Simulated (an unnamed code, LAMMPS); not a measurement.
## Relaxing amorphous 30In2O3-33ZnO-37SnO2 (mol %) (98 atoms)

Aim: bring amorphous 30In2O3-33ZnO-37SnO2 (mol %) (98 atoms) to a nearby minimum of the energy and see what moves.

Calculated with the unnamed code; Kohn-Sham DFT, PBE, PAW (set soft_2), plane waves.

## (1) Set-up

The cell holds 98 atoms: 18 In, 10 Zn, 11 Sn and 59 O. Its edges and angles: a = 10.943 Å, b = 10.943 Å, c = 10.943 Å, α = 90.0°, β = 90.0°, γ = 90.0°. 98 atoms (18 Sc, 10 Zn, 11 Sn, 59 O) placed at random at 4.81 g/cm³, melted at 5000 K for 10 ps at fixed volume with the Morse and Coulomb pair potential with partial charges (Pedone, Malavasi, Menziani, Cormack and Segre, J. Phys. Chem. B 110, 11780 (2006)). Quenched from 5000 K to 300 K at 100 K/ps and fixed volume, held 10 ps at zero pressure, then minimised at fixed cell. Then Sc was replaced by In and the cell scaled by 1.022 (the potential has no terms for the new elements, so the cell is a start for a DFT relaxation).

Before any run, some limits are plain. The quench rate of 100 K/ps is orders of magnitude faster than experiment, which tends to freeze in extra defects. The starting topology of bonds comes from the classical model. Only the Γ point is sampled, in a cell whose shortest periodic width is 11 Å.

## (2) Making the structure

A classical potential supplies the starting structure, since it reaches far longer times than DFT.

This step: classical MD, Morse and Coulomb pair potential with partial charges (Pedone, Malavasi, Menziani, Cormack and Segre, J. Phys. Chem. B 110, 11780 (2006)) (LAMMPS 22 Jul 2025 - Update 4).

File in.lmp:

```
# melt-quench of Sc18Zn10Sn11O59
units metal
atom_style charge
boundary p p p
region box block 0 10.8633 0 10.8633 0 10.8633
create_box 4 box
mass 1 44.9559   # Sc
mass 2 65.3800   # Zn
mass 3 118.7100   # Sn
mass 4 15.9990   # O
create_atoms 1 random 18 363883 NULL overlap 1.5 maxtry 2000
create_atoms 2 random 10 363890 NULL overlap 1.5 maxtry 2000
create_atoms 3 random 11 363897 NULL overlap 1.5 maxtry 2000
create_atoms 4 random 59 363904 NULL overlap 1.5 maxtry 2000
pair_style hybrid/overlay pedone 5.5 coul/long 8.0
pair_coeff * * coul/long
pair_coeff 1 4 pedone 0.000333 3.144445 3.200000 2.6   # Sc-O
pair_coeff 2 4 pedone 0.001221 3.150679 2.851850 1   # Zn-O
pair_coeff 3 4 pedone 0.079400 2.156770 2.633076 3   # Sn-O
pair_coeff 4 4 pedone 0.042395 1.379316 3.618701 22   # O-O
set type 1 charge 1.8
set type 2 charge 1.2
set type 3 charge 2.4
set type 4 charge -1.2
kspace_style pppm 1.0e-4
neigh_modify delay 0 every 1 check yes
thermo_style custom step time temp pe press density
thermo_modify norm yes
timestep 0.002
thermo 100
min_style cg
minimize 1e-4 1e-4 200 2000
reset_timestep 0
velocity all create 5000 363884 mom yes dist gaussian
# [... 14 lines left out ...]
thermo 1666
fix md all npt temp 300 300 0.2 iso 0 0 2
run 5000 post no
unfix md
thermo 100
min_style cg
minimize 0 1e-3 2000 20000
write_dump all custom glass.dump id type xs ys zs modify sort id
```

Run with:

```console
$ lmp -in in.lmp -log none -nocite
```

Numbers of over 12 decimals in the logs are rounded to 6 here.

Log:

```text
LAMMPS (22 Jul 2025 - Update 4)
Created orthogonal box = (0 0 0) to (10.8633 10.8633 10.8633)
Created 18 atoms
Created 10 atoms
Created 11 atoms
Created 59 atoms
PPPM initialization ...
  G vector (1/distance) = 0.38274192
  grid = 12 12 12
  estimated relative force accuracy = 5.2862582e-05
   Step          Time           Temp          PotEng         Press         Density
         0   0              0             -2.702352       1070684        4.809061
        63   0.126          0             -11.753855      4655.6477      4.809061
63 steps with 98 atoms
Minimization stats:
  Stopping criterion = energy tolerance
  Energy initial, next-to-last, final =
     -2.70235195792339  -11.7527096360959  -11.7538550321082
  Force two-norm initial, final = 306.28848 1.8887913
  Iterations, force evaluations = 63 79
   Step          Time           Temp          PotEng         Press         Density
[... 12 lines left out ...]
[... 1 line left out ...]
5000 steps with 98 atoms
   Step          Time           Temp          PotEng         Press         Density
[... 12 lines left out ...]
23500 steps with 98 atoms
   Step          Time           Temp          PotEng         Press         Density
[... 3 lines left out ...]
     33320   66.64          261.40697     -11.873678     -4068.7097      4.9632232
     34500   69             312.15231     -11.878114      11510.216      5.0226658
5000 steps with 98 atoms
   Step          Time           Temp          PotEng         Press         Density
     34500   69             312.15231     -11.878107      11516.191      5.0226658
     34525   69.05          312.15231     -11.914631      4622.8676      5.0226658
25 steps with 98 atoms
Minimization stats:
  Stopping criterion = linesearch alpha is zero
  Energy initial, next-to-last, final =
     -11.8781071652336  -11.9146313917512  -11.9146313917512
  Force two-norm initial, final = 10.633196 0.070018267
  Iterations, force evaluations = 25 77
```

## (3) Single point at the start

A single point comes first, to see the forces before anything moves.

File input.yaml:

```yaml
crystal:
  lattice:
    - [10.94262, 0.0, 0.0]
    - [0.0, 10.94262, 0.0]
    - [0.0, 0.0, 10.94262]
  atoms:
    - { symbol: In, position: [0.18682, 0.00596, 0.19248] }
    - { symbol: In, position: [0.2492, 0.08664, 0.85961] }
    - { symbol: In, position: [0.70592, 0.18632, 0.52836] }
    - { symbol: In, position: [0.77623, 0.29328, 0.01212] }
    - { symbol: In, position: [0.81005, 0.51737, 0.27543] }
    - { symbol: In, position: [0.42542, 0.13791, 0.60699] }
    - { symbol: In, position: [0.46478, 0.018, 0.28883] }
    - { symbol: In, position: [0.61825, 0.60811, 0.07042] }
    - { symbol: In, position: [0.10749, 0.67519, 0.43656] }
    - { symbol: In, position: [0.15845, 0.81036, 0.91682] }
    - { symbol: In, position: [0.46119, 0.84488, 0.03973] }
    - { symbol: In, position: [0.28825, 0.71759, 0.21791] }
    - { symbol: In, position: [0.85293, 0.70446, 0.56374] }
    - { symbol: In, position: [0.70217, 0.85224, 0.28309] }
    - { symbol: In, position: [0.27358, 0.52118, 0.93326] }
    - { symbol: In, position: [0.1827, 0.37766, 0.67901] }
    - { symbol: In, position: [0.69294, 0.05295, 0.78838] }
    - { symbol: In, position: [0.97244, 0.78151, 0.14367] }
    - { symbol: Zn, position: [0.90572, 0.98993, 0.50519] }
    - { symbol: Zn, position: [0.60226, 0.07822, 0.03906] }
    - { symbol: Zn, position: [0.93335, 0.44358, 0.55684] }
    - { symbol: Zn, position: [0.05508, 0.30698, 0.95201] }
    - { symbol: Zn, position: [0.62258, 0.66203, 0.79145] }
    - { symbol: Zn, position: [0.43334, 0.88885, 0.78226] }
    - { symbol: Zn, position: [0.99967, 0.16165, 0.67216] }
    - { symbol: Zn, position: [0.98607, 0.02793, 0.94439] }
    - { symbol: Zn, position: [0.32259, 0.44377, 0.39059] }
    - { symbol: Zn, position: [0.814, 0.80767, 0.87735] }
    - { symbol: Sn, position: [0.50333, 0.34477, 0.80958] }
    - { symbol: Sn, position: [0.16699, 0.89048, 0.6291] }
    - { symbol: Sn, position: [0.3346, 0.63154, 0.62813] }
    - { symbol: Sn, position: [0.58945, 0.29849, 0.2475] }
    - { symbol: Sn, position: [0.15466, 0.18515, 0.43311] }
    - { symbol: Sn, position: [0.32688, 0.28938, 0.11771] }
    - { symbol: Sn, position: [0.61348, 0.83138, 0.56146] }
    - { symbol: Sn, position: [0.93264, 0.56453, 0.86733] }
    - { symbol: Sn, position: [0.61646, 0.464, 0.54942] }
    - { symbol: Sn, position: [0.88653, 0.12265, 0.22251] }
    - { symbol: Sn, position: [0.08053, 0.45036, 0.22191] }
    - { symbol: O, position: [0.78138, 0.85748, 0.46409] }
    - { symbol: O, position: [0.2277, 0.74073, 0.74851] }
    - { symbol: O, position: [0.0181, 0.79903, 0.56383] }
    - { symbol: O, position: [0.58467, 0.01584, 0.62826] }
    - { symbol: O, position: [0.67431, 0.64175, 0.52745] }
    - { symbol: O, position: [0.67119, 0.42471, 0.11254] }
    - { symbol: O, position: [0.9037, 0.5726, 0.68893] }
    - { symbol: O, position: [0.08524, 0.04531, 0.54609] }
    - { symbol: O, position: [0.28466, 0.25693, 0.5536] }
    - { symbol: O, position: [0.12, 0.22619, 0.80016] }
    - { symbol: O, position: [0.66224, 0.4227, 0.36454] }
    - { symbol: O, position: [0.23111, 0.67528, 0.03487] }
    - { symbol: O, position: [0.20467, 0.56629, 0.30292] }
    - { symbol: O, position: [0.26252, 0.76878, 0.50935] }
    - { symbol: O, position: [0.73491, 0.80006, 0.71077] }
    - { symbol: O, position: [0.86077, 0.93143, 0.20464] }
    - { symbol: O, position: [0.17698, 0.3991, 0.06965] }
    - { symbol: O, position: [0.23106, 0.14686, 0.04946] }
    - { symbol: O, position: [0.8263, 0.11903, 0.39722] }
    - { symbol: O, position: [0.56376, 0.16861, 0.38553] }
    - { symbol: O, position: [0.59952, 0.48892, 0.74282] }
    - { symbol: O, position: [0.31943, 0.9162, 0.92345] }
    - { symbol: O, position: [0.93338, 0.57918, 0.42145] }
    - { symbol: O, position: [0.04521, 0.29943, 0.55434] }
    - { symbol: O, position: [0.89849, 0.40035, 0.928] }
    - { symbol: O, position: [0.81844, 0.98254, 0.91003] }
    - { symbol: O, position: [0.55201, 0.28282, 0.62275] }
    - { symbol: O, position: [0.94257, 0.1787, 0.04448] }
    - { symbol: O, position: [0.34216, 0.89965, 0.18516] }
    - { symbol: O, position: [0.07996, 0.92083, 0.05836] }
    - { symbol: O, position: [0.18469, 0.32312, 0.30926] }
    - { symbol: O, position: [0.7195, 0.18501, 0.15907] }
    - { symbol: O, position: [0.4812, 0.75068, 0.66727] }
    - { symbol: O, position: [0.47242, 0.17177, 0.14225] }
    - { symbol: O, position: [0.41333, 0.38745, 0.97643] }
    - { symbol: O, position: [0.05623, 0.10596, 0.28774] }
    - { symbol: O, position: [0.43824, 0.52065, 0.51368] }
    - { symbol: O, position: [0.42189, 0.37856, 0.24956] }
    - { symbol: O, position: [0.09771, 0.96486, 0.79996] }
    [... 14 atom lines left out ...]
    - { symbol: O, position: [0.6469, 0.22612, 0.88627] }
    - { symbol: O, position: [0.39234, 0.19734, 0.79786] }
    - { symbol: O, position: [0.1802, 0.5356, 0.56189] }
    - { symbol: O, position: [0.5595, 0.96449, 0.89611] }
    - { symbol: O, position: [0.97357, 0.58591, 0.15698] }
    - { symbol: O, position: [0.73844, 0.68152, 0.20806] }
kpoints:
  mp_grid: { grid: [1, 1, 1] }
hamiltonian:
  xc: pbe
scf:
  occupations: { method: gaussian, width: 0.05 }
output:
  forces: true
```

Run with:

```console
$ dft run input.yaml --threads 4 --pin off --max-ram 8192MiB --backend cpu --events-out ev --progress --plain --runs-dir out
```

Log:

```text
Engine: dft, aarch64-unknown-linux-gnu
Pseudopotentials: kind: paw
Pseudopotential: In, paw, valence charge 13, recommended cutoff 420 eV (normal), In.paw
Pseudopotential: Zn, paw, valence charge 12, recommended cutoff 420 eV (normal), Zn.paw
Pseudopotential: Sn, paw, valence charge 14, recommended cutoff 420 eV (normal), Sn.paw
Pseudopotential: O, paw, valence charge 6, recommended cutoff 420 eV (normal), O.paw
[... 5 lines on functional and potentials left out ...]
Crystal: 98 atoms, lattice volume = 1310.280 Å³
Basis set: ecut = 420 eV, 25677 PW (Γ), exchange–correlation on 150×150×150 points (8 copies of the dense FFT grid, shifted against one another)
Bands: 529, of which v1, the nominal top of the filled ones, is band 431 counted from 1 (430 counted from 0)
Symmetry: 1 space group operations
Space group: P1 (ITA 1), of the structure as read, at distance tolerance 1.1e-4 Å
k-points: 1
[... 9 lines on functional and potentials left out ...]
Initial density: superposition of atomic densities (neutral atoms: chi_scale 0, normalization atom), corrected by the library's trained network
Initial wavefunctions: pseudopotential atomic-orbital guess
Functional: x = pbe(κ = 0.804, μ = 0.219515), c = pbe(β = 0.066725)
SCF iter   1: F=—  HF=-233686.209726 eV  |F-HF|=—  |Δ(HF+E_count)|=         —  Δρ=2.57e-3  dr2=7.54e-2  ethr=1.77e-3  ⟨swp⟩=6.0  Hψ=2194  notcnv=0  defer=3
preconditioner: auto → Resta (q_TF=auto, 2.544 Å⁻¹)  ε∞=4.5  [insulator: Δε(μ)=0.286 eV  Ē_g=16.000 eV  σ=0.050 eV  W_gap=1.00  n_scr=364 (ndim 8)  ℏωp=30.1 eV  f_vac=0.071  D(μ)=0.01/eV (n_scr^D=0)  ε∞_Penn≈4.5]
SCF iter   2: F=—  HF=-233686.214247 eV  |F-HF|=—  |Δ(HF+E_count)|=   4.52e-3  Δρ=1.41e-3  dr2=1.67e-2  ethr=8.75e-6  ⟨swp⟩=2.0  Hψ=1029  notcnv=0  defer=62
SCF iter   3: F=—  HF=-233686.215775 eV  |F-HF|=—  |Δ(HF+E_count)|=   1.53e-3  Δρ=6.90e-4  dr2=7.36e-3  ethr=1.93e-6  ⟨swp⟩=2.0  Hψ=760  notcnv=0  defer=33
automatic band count: iteration 3 solves 500 bands in place of 529: the levels show a gap, and the empty bands left out lie too high to hold charge; the band table lists the bands solved (type scf.n_extra_bands for more)
SCF iter   4: F=—  HF=-233686.216514 eV  |F-HF|=—  |Δ(HF+E_count)|=   7.38e-4  Δρ=4.72e-4  dr2=3.30e-3  ethr=8.54e-7  ⟨swp⟩=3.0  Hψ=761  notcnv=0  defer=33
SCF iter   5: F=—  HF=-233686.216215 eV  |F-HF|=—  |Δ(HF+E_count)|=   2.99e-4  Δρ=1.45e-4  dr2=2.87e-4  ethr=3.82e-7  ⟨swp⟩=3.0  Hψ=760  notcnv=0  defer=33
SCF iter   6: F=—  HF=-233686.216326 eV  |F-HF|=—  |Δ(HF+E_count)|=   1.11e-4  Δρ=7.81e-5  dr2=7.59e-5  ethr=3.32e-8  ⟨swp⟩=2.0  Hψ=774  notcnv=0  defer=33
SCF iter   7: F=—  HF=-233686.214248 eV  |F-HF|=—  |Δ(HF+E_count)|=   2.08e-3  Δρ=2.41e-5  dr2=8.24e-6  ethr=8.80e-9  ⟨swp⟩=2.0  Hψ=845  notcnv=0  defer=33
SCF iter   8: F=—  HF=-233686.214254 eV  |F-HF|=—  |Δ(HF+E_count)|=   5.70e-6  Δρ=1.33e-5  dr2=2.43e-6  ethr=9.56e-10  ⟨swp⟩=2.0  Hψ=870  notcnv=0  defer=33
SCF iter   9: F=—  HF=-233686.214255 eV  |F-HF|=—  |Δ(HF+E_count)|=   1.03e-6  Δρ=5.46e-6  dr2=4.12e-7  ethr=2.82e-10  ⟨swp⟩=2.0  Hψ=796  notcnv=0  defer=33
SCF iter  10: F=-233686.214255 eV  HF=-233686.214255 eV  |F-HF|=3.11e-8  |Δ(HF+E_count)|=   2.49e-7  Δρ=2.53e-6  dr2=9.20e-8  ethr=1.16e-11  ⟨swp⟩=4.0  Hψ=1593  notcnv=0
SCF 1 converged in 10 iterations: F = -233686.214255 eV  dr2 = 9.20e-8
  greatest PAW one-centre occupation: 0.996 electrons in one spin orbital (limit 2), on the Sn atom at site 33 (counted from 0), in its partial waves of l = 2
SCF converged after 10 iterations
Free energy (F): -233686.214255 eV
Harris-Foulkes:  -233686.214255 eV  (|F-HF|=3.11e-8)
Internal energy: -233686.213931 eV  (E = F + TS)
E sigma→0 (E₀):  -233686.214093 eV
Entropy (-TS):   -0.000324 eV (-0.003 meV/atom)
Fermi energy:    8.214219 eV
--- Per-component energies (eV) ---
  E_band       = -1173.058247
  E_kinetic    = 18104.915104
  E_local      = -69256.347890  (includes V_loc(G=0)·N_el)
  E_nonlocal   = 15397.318064
  E_hartree    = 29636.982506
  E_xc         = -13723.350669
  E_vxc        = -8825.797843  (∫ρ·V_xc dr)
  E_paw        = -148165.333868  (= ΣΔE_a)
  E_vpaw       = -15867.238721  (= ΣTr[D̂ρ^β])
  E_aug_tail   = 0.139468  (compensation charges beyond the density's cutoff)
  E_ewald      = -65680.536645
  E_smearing   = -0.000324  (= −TS)
  E_closure    = 0.000000  (closes the sum)
  Σ components = -233686.214255   (vs F -233686.214255, Δ=0.00e0)
--- Forces (eV/Å), atoms counted from 1 ---
  atom   1  In    -0.00898442     0.33025838     0.33953494
  atom   2  In     0.37342811     0.39664592    -0.07741216
  atom   3  In     0.04420218     0.26061111    -0.51479608
  atom   4  In     0.15956270     0.87101584    -0.51038857
  atom   5  In     0.29598789    -0.19725348    -0.03040044
  atom   6  In    -0.48287345     0.15992573    -0.32662695
  atom   7  In    -0.05083606     0.79920136     0.74797666
  atom   8  In    -0.52348071    -0.16707745    -0.09707170
  atom   9  In    -0.23328382     0.00515446     0.15295248
  atom  10  In     0.64803317    -0.85460035    -0.51241415
  atom  11  In     0.30296897    -0.70631716    -0.26538524
  atom  12  In     0.01101601    -0.55510306    -0.24762218
  atom  13  In     0.00363624    -0.33776633     0.59106563
  atom  14  In     0.14840305    -0.28875722     0.09653539
[...]
atom  97  O     -0.44862926     0.12615746    -0.29586655
  atom  98  O      0.27221935     0.17997810    -0.17259970
  max |Σ_I F_I| component: 4.12e-5 eV/Å
```

The job ended after 19 s (4 threads of Arm Neoverse V2, shared host; peak memory 2.1 GiB).

The column dr2 measures how far the density is from self-consistency, as an energy; F and HF (Harris–Foulkes) agree once it is small.

Read from the output:

| Property | Result |
| --- | --- |
| free energy | -233686.2143 eV |
| free energy per atom | -2384.5532 eV/atom |
| SCF cycles | 10 |
| r.m.s. force component | 0.34 eV/Å |
| longest force | 1.189 eV/Å |
| Fermi energy | 8.214 eV |

The r.m.s. force component of 0.34 eV/Å sets the starting point.

Neighbours are counted within 2.73 Å (O-In), 2.48 Å (O-Sn), 2.50 Å (O-Zn).

Length of the force by element and coordination:

```
element  coordination  atoms  mean length of the force (eV/Å)  spread  least   most
     In           all     18                            0.633   0.276  0.257   1.19
     In             5      8                            0.633   0.243  0.257   1.02
     In             6     10                            0.632   0.300  0.279   1.19
      O           all     59                            0.527   0.211  0.128   1.03
      O             2      1                            0.292       0  0.292  0.292
      O             3     29                            0.525   0.224  0.128  0.903
      O             4     29                            0.538   0.195  0.262   1.03
     Sn           all     11                            0.568   0.252  0.228   1.04
     Sn             5      4                            0.503   0.145  0.284  0.661
     Sn             6      7                            0.605   0.290  0.228   1.04
     Zn           all     10                            0.426   0.173  0.178  0.822
     Zn             4      7                            0.478   0.169  0.326  0.822
     Zn             5      3                            0.304   0.112  0.178  0.449
```

(Part 1 of 3 ends here.)

[Logs are printed without paths, hosts, clocks, repeated set-up lines and the standing remarks that a program may print on its own settings, such as how far it seeks lower states.]

[Hosts, paths, dates, database ids (printed as entryN), source tags and the programs' standing remarks are cut or masked in the printed files.]
